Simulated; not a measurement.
**TlGaSe2 (I4/mcm): the gap up the ladder of methods**

Wanted: a ladder of band gaps for TlGaSe2 (I4/mcm), from density functionals to G0W0.

Main program and level: unnamed code; density functionals, hybrids and G0W0, plane waves, PAW.

## Step 1: Starting point

Symmetry: I4/mcm, No. 140, tetragonal system. Conventional cell: a = 8.053 Å, b = 8.053 Å, c = 6.417 Å, α = 90.00°, β = 90.00°, γ = 90.00°. Nearest to Tl lie 2 Tl at 3.21 Å and 8 Se at 3.44 Å. Nearest to Ga lie 4 Se at 2.40 Å. Nearest to Se lie 2 Ga at 2.40 Å and 4 Tl at 3.44 Å. Farther neighbours and most contacts between anions are not listed.

The cell and positions come from the Crystallography Open Database and are kept as given unless a step says otherwise. Spin-orbit coupling is left out unless a step names it. The default PAW set here is soft_2. Its files were made with PBE.

## Step 2: LDA on the 6×6×6 mesh

This step: DFT, LDA, plane waves, PAW.

Contents of input.yaml:

```yaml
crystal:
  lattice:
    - [-4.0265, 4.0265, 3.2085]
    - [4.0265, -4.0265, 3.2085]
    - [4.0265, 4.0265, -3.2085]
  atoms:
    - { symbol: Tl, position: [0.25, 0.25, 0.0] }
    - { symbol: Tl, position: [0.75, 0.75, 0.0] }
    - { symbol: Ga, position: [0.75, 0.25, 0.5] }
    - { symbol: Ga, position: [0.25, 0.75, 0.5] }
    - { symbol: Se, position: [0.657, 0.157, 0.814] }
    - { symbol: Se, position: [0.157, 0.343, 0.5] }
    - { symbol: Se, position: [0.343, 0.843, 0.186] }
    - { symbol: Se, position: [0.843, 0.657, 0.5] }
kpoints:
  mp_grid: { grid: [6, 6, 6] }
  band_path:
    path:
      - [0.0, 0.0, 0.0]
      - [0.0, 0.0, 0.5]
      - [-0.5, 0.5, 0.5]
      - [0.4087408455, 0.4087408455, -0.4087408455]
      - [-0.4087408455, 0.5912591545, 0.4087408455]
      - [0.25, 0.25, 0.25]
      - [0.0, 0.5, 0.0]
      - [-0.4543704227, 0.5456295773, 0.4543704227]
    npoints: 1
hamiltonian:
  xc: lda
scf:
  occupations: { method: fixed }
  n_extra_bands: 6
output:
  forces: true
  stress: true
  eigenvalues: true
```

Launch:

```bash
$ dft run input.yaml --threads 3 --pin off --max-ram 64512MiB --backend cuda --events-out ev --progress --plain --runs-dir out --devices 1 --max-vram 24GiB  # rebuilt from the run's record
```

Numbers of over 12 decimals in the logs are rounded to 6 here.

What it wrote:

```text
scf.n_extra_bands = 6 over 58 filled bands (N_el = 116.0): the run solves 64 bands
GPUs: using 1 of 1 available (devices: 1).
Engine: dft, x86_64-unknown-linux-gnu
Pseudopotentials: kind: paw
Pseudopotential: Tl, paw, valence charge 13, recommended cutoff 420 eV (normal), Tl.paw
Pseudopotential: Ga, paw, valence charge 13, recommended cutoff 420 eV (normal), Ga.paw
Pseudopotential: Se, paw, valence charge 16, recommended cutoff 420 eV (normal), Se.paw
Functional definition: SPW92
  exchange = slater_x
  correlation = pw_c
device memory: the entry about to start is reckoned to put 4.7 GiB on a device that reports 67.1 GiB free (of which the cap on the GPU budget leaves the run 24.0 GiB)
GPU FFT provider: cuFFT
GPU libraries: cuBLAS 13.8.2, cuFFT 12.4.0, cuSOLVER 12.3.4
Crystal: 8 atoms, lattice volume = 208.074 Å³
Basis set: ecut = 420 eV, 4047 PW (Γ)
Bands: 64, of which v1, the nominal top of the filled ones, is band 58 counted from 1 (57 counted from 0)
Symmetry: 16 space group operations
Space group: I4/mcm (ITA 140), of the structure as read, at distance tolerance 5.9e-5 Å
k-points: 30 of 216
Non-local potential: Tl, projectors of the file, l = 0: 2, l = 1: 2, l = 2: 2, l = 3: 1
Non-local potential: Ga, projectors of the file, l = 0: 2, l = 1: 2, l = 2: 3, l = 3: 1
Non-local potential: Se, projectors of the file, l = 0: 2, l = 1: 2, l = 2: 3, l = 3: 1
PAW form: soft (Blöchl's): semilocal exchange-correlation on the pseudo side does not see the compensation charge
PAW frozen core: Tl, regenerated for the run's functional, and the local potential with it (the file was generated under x = pbe(κ = 0.804, μ = 0.219515), c = pbe(β = 0.066725))
PAW frozen core: Ga, regenerated for the run's functional, and the local potential with it (the file was generated under x = pbe(κ = 0.804, μ = 0.219515), c = pbe(β = 0.066725))
PAW frozen core: Se, regenerated for the run's functional, and the local potential with it (the file was generated under x = pbe(κ = 0.804, μ = 0.219515), c = pbe(β = 0.066725))
PAW one-centre angular grid: Tl, 590 points (default); XC on 64 Gauss nodes
PAW one-centre angular grid: Ga, 590 points (default); XC on 64 Gauss nodes
PAW one-centre angular grid: Se, 590 points (default); XC on 64 Gauss nodes
Initial density: superposition of atomic densities (neutral atoms: chi_scale 0, normalization atom), corrected by the library's trained network
Initial wavefunctions: pseudopotential atomic-orbital guess
GPU buffer pool allocated for 91125 grid points (all kernels)
GPU transforms: local potential and band sums: pruned to the plane-wave sphere, on 45×45×45
Functional: x = slater, c = lda
SCF iter   1: F=—  HF=-51244.181910 eV  |F-HF|=—  |Δ(HF+E_count)|=         —  Δρ=4.92e-3  dr2=3.20e-2  ethr=1.77e-3  ⟨swp⟩=5.0  Hψ=6845  notcnv=0  defer=113
preconditioner: auto → Resta (q_TF=auto, 2.475 Å⁻¹)  ε∞=4.4  [insulator: Δε(μ)=0.293 eV  Ē_g=12.097 eV  n_scr=54 (ndim 8)  ℏωp=22.4 eV  f_vac=0.020  ε∞_Penn≈4.4]
SCF iter   2: F=—  HF=-51244.171697 eV  |F-HF|=—  |Δ(HF+E_count)|=   1.02e-2  Δρ=2.39e-3  dr2=7.65e-3  ethr=2.76e-5  ⟨swp⟩=2.0  Hψ=3542  notcnv=0  defer=118
SCF iter   3: F=—  HF=-51244.170365 eV  |F-HF|=—  |Δ(HF+E_count)|=   1.33e-3  Δρ=7.71e-4  dr2=7.72e-4  ethr=6.60e-6  ⟨swp⟩=2.0  Hψ=3062  notcnv=0  defer=118
SCF iter   4: F=—  HF=-51244.170210 eV  |F-HF|=—  |Δ(HF+E_count)|=   1.55e-4  Δρ=2.35e-4  dr2=1.07e-4  ethr=6.65e-7  ⟨swp⟩=2.0  Hψ=2948  notcnv=0  defer=109
SCF iter   5: F=—  HF=-51244.169935 eV  |F-HF|=—  |Δ(HF+E_count)|=   2.75e-4  Δρ=5.44e-5  dr2=4.81e-6  ethr=9.20e-8  ⟨swp⟩=2.0  Hψ=2996  notcnv=0  defer=60
SCF iter   6: F=—  HF=-51244.170169 eV  |F-HF|=—  |Δ(HF+E_count)|=   2.34e-4  Δρ=1.97e-5  dr2=5.77e-7  ethr=4.14e-9  ⟨swp⟩=2.8  Hψ=3634  notcnv=0  defer=60
SCF iter   7: F=-51244.170169 eV  HF=-51244.170169 eV  |F-HF|=3.28e-9  |Δ(HF+E_count)|=   3.24e-7  Δρ=2.91e-6  dr2=2.30e-8  ethr=8.62e-11  ⟨swp⟩=10.0  Hψ=10211  notcnv=0
SCF 1 converged in 7 iterations: F = -51244.170169 eV  dr2 = 2.30e-8
[...]
device memory: the entry about to start is reckoned to put 3.8 GiB on a device that reports 67.1 GiB free (of which the cap on the GPU budget leaves the run 24.0 GiB)
NSCF: frozen V_eff on 8 k-points
SCF converged after 7 iterations
Free energy (F): -51244.170169 eV
Harris-Foulkes:  -51244.170169 eV  (|F-HF|=3.28e-9)
Internal energy: -51244.170169 eV  (E = F + TS)
E sigma→0 (E₀):  -51244.170169 eV
Fermi energy:    7.269095 eV
--- Per-component energies (eV) ---
  E_band       = -1731.820285
  E_kinetic    = 1373.269002
  E_local      = -16569.646131  (includes V_loc(G=0)·N_el)
  E_nonlocal   = -857.115305
  E_hartree    = 7821.092507
  E_xc         = -1010.156766
  E_vxc        = -797.431641  (∫ρ·V_xc dr)
  E_paw        = -30869.096718  (= ΣΔE_a)
  E_vpaw       = -523.083744  (= ΣTr[D̂ρ^β])
  E_aug_tail   = -0.002615  (compensation charges beyond the density's cutoff)
  E_ewald      = -11144.557432
  E_core_change = 12.043287  (= ΣΔE_core)
  E_smearing   = -0.000000  (= −TS)
  E_closure    = 0.000000  (closes the sum)
  Σ components = -51244.170169   (vs F -51244.170169, Δ=0.00e0)
--- Forces (eV/Å), atoms counted from 1 ---
  atom   1  Tl     0.00000000    -0.00000000     0.00000000
  atom   2  Tl     0.00000000    -0.00000000     0.00000000
  atom   3  Ga     0.00000000     0.00000000     0.00000000
  atom   4  Ga     0.00000000     0.00000000     0.00000000
  atom   5  Se     0.32458476     0.32458476     0.00000000
  atom   6  Se    -0.32458476     0.32458476     0.00000000
  atom   7  Se    -0.32458476    -0.32458476     0.00000000
  atom   8  Se     0.32458476    -0.32458476     0.00000000
  max |Σ_I F_I| component: 2.22e-16 eV/Å
--- Stress (GPa, compression-positive) ---
       -1.073518       0.000000       0.000000
        0.000000      -1.073518       0.000000
        0.000000       0.000000      -1.329155
  P = ⅓ Tr σ = -1.1587 GPa (-11.587 kbar)
--- Band table (eV; the first three rows and the last of 30) ---
  k-point 0: bands = [... 54 lower, 6.2299, 6.2343, 6.4189, 6.4189, 9.9009, 10.0826, 10.5631, 10.5631, ... 2 higher]
  k-point 1: bands = [... 54 lower, 5.8120, 6.1694, 6.5354, 6.6836, 9.4694, 9.5567, 10.3867, 10.8957, ... 2 higher]
  k-point 2: bands = [... 54 lower, 5.9332, 5.9426, 6.5202, 6.7761, 8.8110, 9.1866, 9.5871, 10.7955, ... 2 higher]
  k-point 29: bands = [... 54 lower, 5.6851, 5.6851, 6.6940, 7.2691, 7.6019, 10.0521, 10.4963, 10.4963, ... 2 higher]
```

The job ended after 17 s (1 × NVIDIA H100 80GB HBM3 (shared by 3 runs) with 3 threads of AMD EPYC 7R13 (Zen 3), shared host; peak memory 0.99 GiB; 19 s of CPU time).

Reading the cycles: dr2 is the Hartree energy of the density residual (eV), the measure of convergence; HF is the Harris–Foulkes estimate of the energy, which meets the free energy F at convergence.

This step gave:

```yaml
pressure: -1.159 GPa
gap: 0.3328 eV
valence_top_at: M
conduction_bottom_at: M
least_direct_gap: 0.3328 eV
```

Over mesh and listed points the gap is 0.333 eV, direct, at k = (-0.500, 0.500, 0.500).

## Step 3: PBE on the 6×6×6 mesh

Levels along a band path and on the mesh show where this functional puts the band edges.

This step: DFT, PBE, plane waves, PAW.

Contents of input.yaml:

```yaml
crystal:
  lattice:
    - [-4.0265, 4.0265, 3.2085]
    - [4.0265, -4.0265, 3.2085]
    - [4.0265, 4.0265, -3.2085]
  atoms:
    - { symbol: Tl, position: [0.25, 0.25, 0.0] }
    - { symbol: Tl, position: [0.75, 0.75, 0.0] }
    - { symbol: Ga, position: [0.75, 0.25, 0.5] }
    - { symbol: Ga, position: [0.25, 0.75, 0.5] }
    - { symbol: Se, position: [0.657, 0.157, 0.814] }
    - { symbol: Se, position: [0.157, 0.343, 0.5] }
    - { symbol: Se, position: [0.343, 0.843, 0.186] }
    - { symbol: Se, position: [0.843, 0.657, 0.5] }
kpoints:
  mp_grid: { grid: [6, 6, 6] }
  band_path:
    path:
      - [[0.0, 0.0, 0.0], [7.057203904946e-18, -7.057203904946e-18, 0.5], [-0.5, 0.5, 0.5], [0.0, 0.0, 0.0], [0.4087408454689, 0.4087408454689, -0.4087408454689]]
      - [[-0.4087408454689, 0.5912591545311, 0.4087408454689], [-0.5, 0.5, 0.5]]
      - [[7.057203904946e-18, -7.057203904946e-18, 0.5], [0.25, 0.25, 0.25], [4.844601671377e-18, 0.5, -4.844601671377e-18], [0.0, 0.0, 0.0]]
    npoints: 10
hamiltonian:
  xc: pbe
scf:
  occupations: { method: fermi_dirac, width: 0.02 }
  n_extra_bands: 6
output:
  forces: true
  stress: true
  eigenvalues: true
  write_density: true
  write_potential: true
  elf: true
  volumetric_format: npy
```

What it wrote:

```text
[...]
GPUs: using 1 of 1 available (devices: 1).
[...]
GPU FFT provider: cuFFT
GPU libraries: cuBLAS 13.8.2, cuFFT 12.4.0, cuSOLVER 12.3.4
Crystal: 8 atoms, lattice volume = 208.074 Å³
Basis set: ecut = 420 eV, 4047 PW (Γ), exchange–correlation on 90×90×90 points (8 copies of the dense FFT grid, shifted against one another)
Bands: 64, of which v1, the nominal top of the filled ones, is band 58 counted from 1 (57 counted from 0)
Symmetry: 16 space group operations
[...]
k-points: 30 of 216
[...]
GPU buffer pool allocated for 91125 grid points (all kernels)
[...]
SCF iter   1: F=—  HF=-52335.019228 eV  |F-HF|=—  |Δ(HF+E_count)|=         —  Δρ=7.49e-4  dr2=7.17e-4  ethr=1.77e-3  ⟨swp⟩=6.0  Hψ=7852  notcnv=0
[...]
atom   3  Ga     0.00000000     0.00000000     0.00000000
  atom   4  Ga     0.00000000     0.00000000     0.00000000
  atom   5  Se     0.55882995     0.55882995     0.00000000
  atom   6  Se    -0.55882995     0.55882995    -0.00000000
  atom   7  Se    -0.55882995    -0.55882995     0.00000000
  atom   8  Se     0.55882995    -0.55882995     0.00000000
  max |Σ_I F_I| component: 3.47e-18 eV/Å
--- Stress (GPa, compression-positive) ---
        3.408174       0.000000       0.000000
        0.000000       3.408174      -0.000000
        0.000000       0.000000       4.131044
  P = ⅓ Tr σ = 3.6491 GPa (36.491 kbar)
--- Band table (eV; the first three rows and the last of 30) ---
  k-point 0: bands = [... 54 lower, 6.5347, 6.5528, 6.7496, 6.7496, 10.3116, 10.5684, 10.9935, 10.9935, ... 2 higher]
  k-point 1: bands = [... 54 lower, 6.1379, 6.4887, 6.8646, 6.9952, 9.9552, 9.9705, 10.8197, 11.3243, ... 2 higher]
  k-point 2: bands = [... 54 lower, 6.2650, 6.2674, 6.8599, 7.0848, 9.2362, 9.6860, 10.0319, 11.2622, ... 2 higher]
  k-point 29: bands = [... 54 lower, 6.0069, 6.0069, 6.9965, 7.6060, 8.0713, 10.4864, 10.9603, 10.9603, ... 2 higher]
[key lines of the parts left out:]
SCF converged after 7 iterations
Free energy (F): -52335.020260 eV
Fermi energy:    7.841893 eV
```

Run time: 10 s. Hardware: 1 × NVIDIA H100 80GB HBM3 (shared by 3 runs) with 3 threads; peak memory 1.1 GiB; 4.7 s of CPU time.

This step gave:

```
pressure             : 3.649 GPa
filled bands         : 58
gap                  : 0.4652 eV
valence top at       : k = (-0.454, 0.546, 0.454)
conduction bottom at : M
least direct gap     : 0.4652 eV
```

Over mesh and path the gap is 0.465 eV, from k = (-0.454, 0.546, 0.454) to k = (-0.500, 0.500, 0.500), and equal within 1 meV to the least direct gap at k = (-0.500, 0.500, 0.500). PBE against LDA: 0.465 − 0.333 = +0.132 eV. Mesh, set of files and cutoff are the same, but the valence top lies at another k point, so this need not be the shift of one pair of states.

## Step 4: PBE+SOC on the 6×6×6 mesh

This run has two-component orbitals with spin-orbit coupling.

This step: DFT, PBE with spin-orbit coupling, plane waves, PAW.

input.yaml, the sections that differ from step 3:

```yaml
kpoints:
  mp_grid: { grid: [6, 6, 6] }
  band_path:
    path:
      - [0.0, 0.0, 0.0]
      - [0.0, 0.0, 0.5]
      - [-0.5, 0.5, 0.5]
      - [0.4087408455, 0.4087408455, -0.4087408455]
      - [-0.4087408455, 0.5912591545, 0.4087408455]
      - [0.25, 0.25, 0.25]
      - [0.0, 0.5, 0.0]
      - [-0.4543704227, 0.5456295773, 0.4543704227]
    npoints: 1
scf:
  occupations: { method: fermi_dirac, width: 0.02 }
  n_extra_bands: 12
magnetization:
  noncollinear: true
  spin_orbit: true
output:
  forces: true
  stress: true
  eigenvalues: true
# crystal, hamiltonian: as in step 3
```

What it wrote:

```text
[...]
GPUs: using 1 of 1 available (devices: 1).
[...]
non-collinear run that drives no moment, with spin-orbit: no starting moment large enough to seed its density (crystal.atoms[].spin), no starting occupations that ask for one, no magnetisation constraint and no magnetic field, so the semilocal B_xc is pinned to zero
[...]
k-point 0: bands = [... 112 lower, 6.7497, 6.7497, 6.8642, 6.8642, 10.0661, 10.0661, 10.5589, 10.5589, ... 8 higher]
  k-point 1: bands = [... 112 lower, 6.8553, 6.8553, 7.0441, 7.0441, 9.7297, 9.7297, 9.8826, 9.8826, ... 8 higher]
  k-point 2: bands = [... 112 lower, 6.8424, 6.8424, 7.1118, 7.1118, 9.0046, 9.0046, 9.5968, 9.5968, ... 8 higher]
  k-point 29: bands = [... 112 lower, 6.9839, 6.9839, 7.6077, 7.6077, 7.8886, 7.8886, 10.4764, 10.4764, ... 8 higher]
[key lines of the parts left out:]
SCF converged after 11 iterations
Magnetization: |M| = 0.0000 μB,  M = (+0.0000, +0.0000, +0.0000) μB
Free energy (F): -52407.217274 eV
Fermi energy:    7.751995 eV
P = ⅓ Tr σ = 3.5351 GPa (35.351 kbar)
```

It took 7 s on 1 × NVIDIA H100 80GB HBM3 (shared by 3 runs) with 3 threads; peak memory 1.3 GiB; 11 s of CPU time.

Numbers from this step:

```
pressure             : 3.535 GPa
gap                  : 0.2802 eV
valence top at       : k = (-0.454, 0.546, 0.454)
conduction bottom at : M
least direct gap     : 0.2810 eV
```

Over mesh and listed points the gap is 0.280 eV, from k = (-0.454, 0.546, 0.454) to k = (-0.500, 0.500, 0.500), and equal within 1 meV to the least direct gap at k = (-0.500, 0.500, 0.500). PBE+SOC against PBE: 0.280 − 0.465 = −0.185 eV, with the same mesh, set of files (read in its fully relativistic form for the spin-orbit run) and cutoff, and both edges at the same k points. The spin-orbit run sees mesh and listed points alone, so its gap is an upper bound: the coupling can move an edge off these points, and the change over the zone, its sign included where it is small, is not known.

## Step 5: r2SCAN on the 6×6×6 mesh

r2SCAN is a meta-GGA: it depends on the kinetic-energy density as well as on the density and its gradient.

This step: DFT, r2SCAN, plane waves, PAW.

Edit input.yaml of step 4 so:

```diff
@@ -28,9 +28,6 @@
 hamiltonian:
-  xc: pbe
+  xc: r2scan
 scf:
-  occupations: { method: fermi_dirac, width: 0.02 }
-  n_extra_bands: 12
-magnetization:
-  noncollinear: true
-  spin_orbit: true
+  occupations: { method: fixed }
+  n_extra_bands: 6
 output:
```

What it wrote:

```text
[...]
GPUs: using 1 of 1 available (devices: 1).
[...]
GPU FFT provider: cuFFT
GPU libraries: cuBLAS 13.8.2, cuFFT 12.4.0, cuSOLVER 12.3.4
Crystal: 8 atoms, lattice volume = 208.074 Å³
Basis set: ecut = 500 eV, 5271 PW (Γ), exchange–correlation on 192×192×192 points (64 copies of the dense FFT grid, shifted against one another)
[...]
k-point 0: bands = [... 54 lower, 6.2137, 6.2384, 6.4680, 6.4680, 10.3273, 10.7509, 11.0956, 11.0956, ... 2 higher]
  k-point 1: bands = [... 54 lower, 5.8342, 6.1730, 6.5803, 6.6954, 9.9869, 10.1178, 10.9242, 11.4338, ... 2 higher]
  k-point 2: bands = [... 54 lower, 5.9520, 5.9826, 6.5799, 6.7841, 9.2581, 9.8784, 10.1191, 11.4066, ... 2 higher]
  k-point 29: bands = [... 54 lower, 5.6778, 5.6778, 6.6901, 7.3360, 8.1506, 10.5610, 11.1465, 11.1465, ... 2 higher]
[key lines of the parts left out:]
SCF converged after 8 iterations
Free energy (F): -52415.620236 eV
Fermi energy:    7.336023 eV
P = ⅓ Tr σ = 2.0039 GPa (20.039 kbar)
```

The job ended after 5.1 s (1 × NVIDIA H100 80GB HBM3 (shared by 3 runs) with 3 threads; peak memory 1.3 GiB).

Numbers from this step:

```
pressure             : 2.004 GPa
gap                  : 0.8146 eV
valence top at       : M
conduction bottom at : M
least direct gap     : 0.8146 eV
```

Over mesh and listed points the gap is 0.815 eV, direct, at k = (-0.500, 0.500, 0.500). r2SCAN against LDA: 0.815 − 0.333 = +0.482 eV. The runs also differ in plane-wave cutoff (420 eV and 500 eV), so how much of this comes from the functional alone is not known.

## Step 6: HSE06 on the 4×4×4 mesh

HSE06 mixes in a quarter of exact exchange at short range.

This step: DFT, HSE06, plane waves, PAW.

Edit input.yaml of step 5 so:

```diff
@@ -15,3 +15,3 @@
 kpoints:
-  mp_grid: { grid: [6, 6, 6] }
+  mp_grid: { grid: [4, 4, 4] }
   band_path:
@@ -28,3 +28,3 @@
 hamiltonian:
-  xc: r2scan
+  xc: hse06
 scf:
@@ -36 +36,5 @@
   eigenvalues: true
+  write_density: true
+  write_potential: true
+  elf: true
+  volumetric_format: npy
```

What it wrote:

```text
[...]
--- Band table (eV; the first three rows and the last of 13) ---
  k-point 0: bands = [... 54 lower, 5.8656, 5.9951, 6.1701, 6.1701, 10.5005, 10.9909, 11.2490, 11.2490, ... 2 higher]
  k-point 1: bands = [... 54 lower, 5.3999, 5.8316, 6.3467, 6.4861, 9.7430, 10.0408, 10.7977, 11.9944, ... 2 higher]
  k-point 2: bands = [... 54 lower, 5.4364, 6.0898, 6.2767, 6.4152, 8.8865, 9.8746, 10.0351, 11.0888, ... 2 higher]
  k-point 12: bands = [... 54 lower, 5.3409, 5.3409, 6.3897, 7.1688, 8.1545, 10.9355, 11.2482, 11.2482, ... 2 higher]
[key lines of the parts left out:]
Free energy (F): -52349.313024 eV
Fermi energy:    7.168750 eV
P = ⅓ Tr σ = 2.2931 GPa (22.931 kbar)
```

Wall time 71 s (1 × NVIDIA H100 80GB HBM3 (shared by 3 runs) with 3 threads); peak memory 4.2 GiB.

Numbers from this step:

```
gap                     : 0.9846 eV
valence top at          : Z
conduction bottom at    : M
least direct gap        : 0.9857 eV
exact-exchange fraction : 0.25
```

Over mesh and listed points the gap is 0.985 eV, from k = (0.409, 0.409, -0.409) to k = (-0.500, 0.500, 0.500). The least direct gap found is 0.986 eV, at k = (-0.500, 0.500, 0.500). HSE06 against PBE: 0.985 − 0.465 = +0.520 eV. The runs also differ in mesh (6×6×6 and 4×4×4), and the valence top lies at another k point, so how much of this comes from the functional alone is not known. The program's warnings for this run: stress exchange threshold loose; stress scf threshold loose.

(Continued in part 2 of 2.)

[Paths, hosts, dates, memory and timing lines, banners, echoed tables and standing remarks are left out of the program output.]

[Logs are printed without paths, hosts, clocks, repeated set-up lines and the standing remarks that a program may print on its own settings, such as how far it seeks lower states.]

[Runs of the session that timed out or met a known fault of the program may be left out.]

[Cells called generated may have been cut or substituted from an entry of the Crystallography Open Database or the Materials Project.]

[Hosts, paths, dates, database ids (printed as entryN), source tags and the programs' standing remarks are cut or masked in the printed files.]

[Where an RPA ε∞ is given, it is that of the G0W0 mesh and is not shown converged in it. Names of k-points follow the symmetry that the program found, which can be lower than the space group named. Band edges on a path are those of the sampled points; other points can move an edge, and change direct to indirect where valleys lie close.]

[Hybrid gaps are those of their k-mesh and are not shown converged in it.]
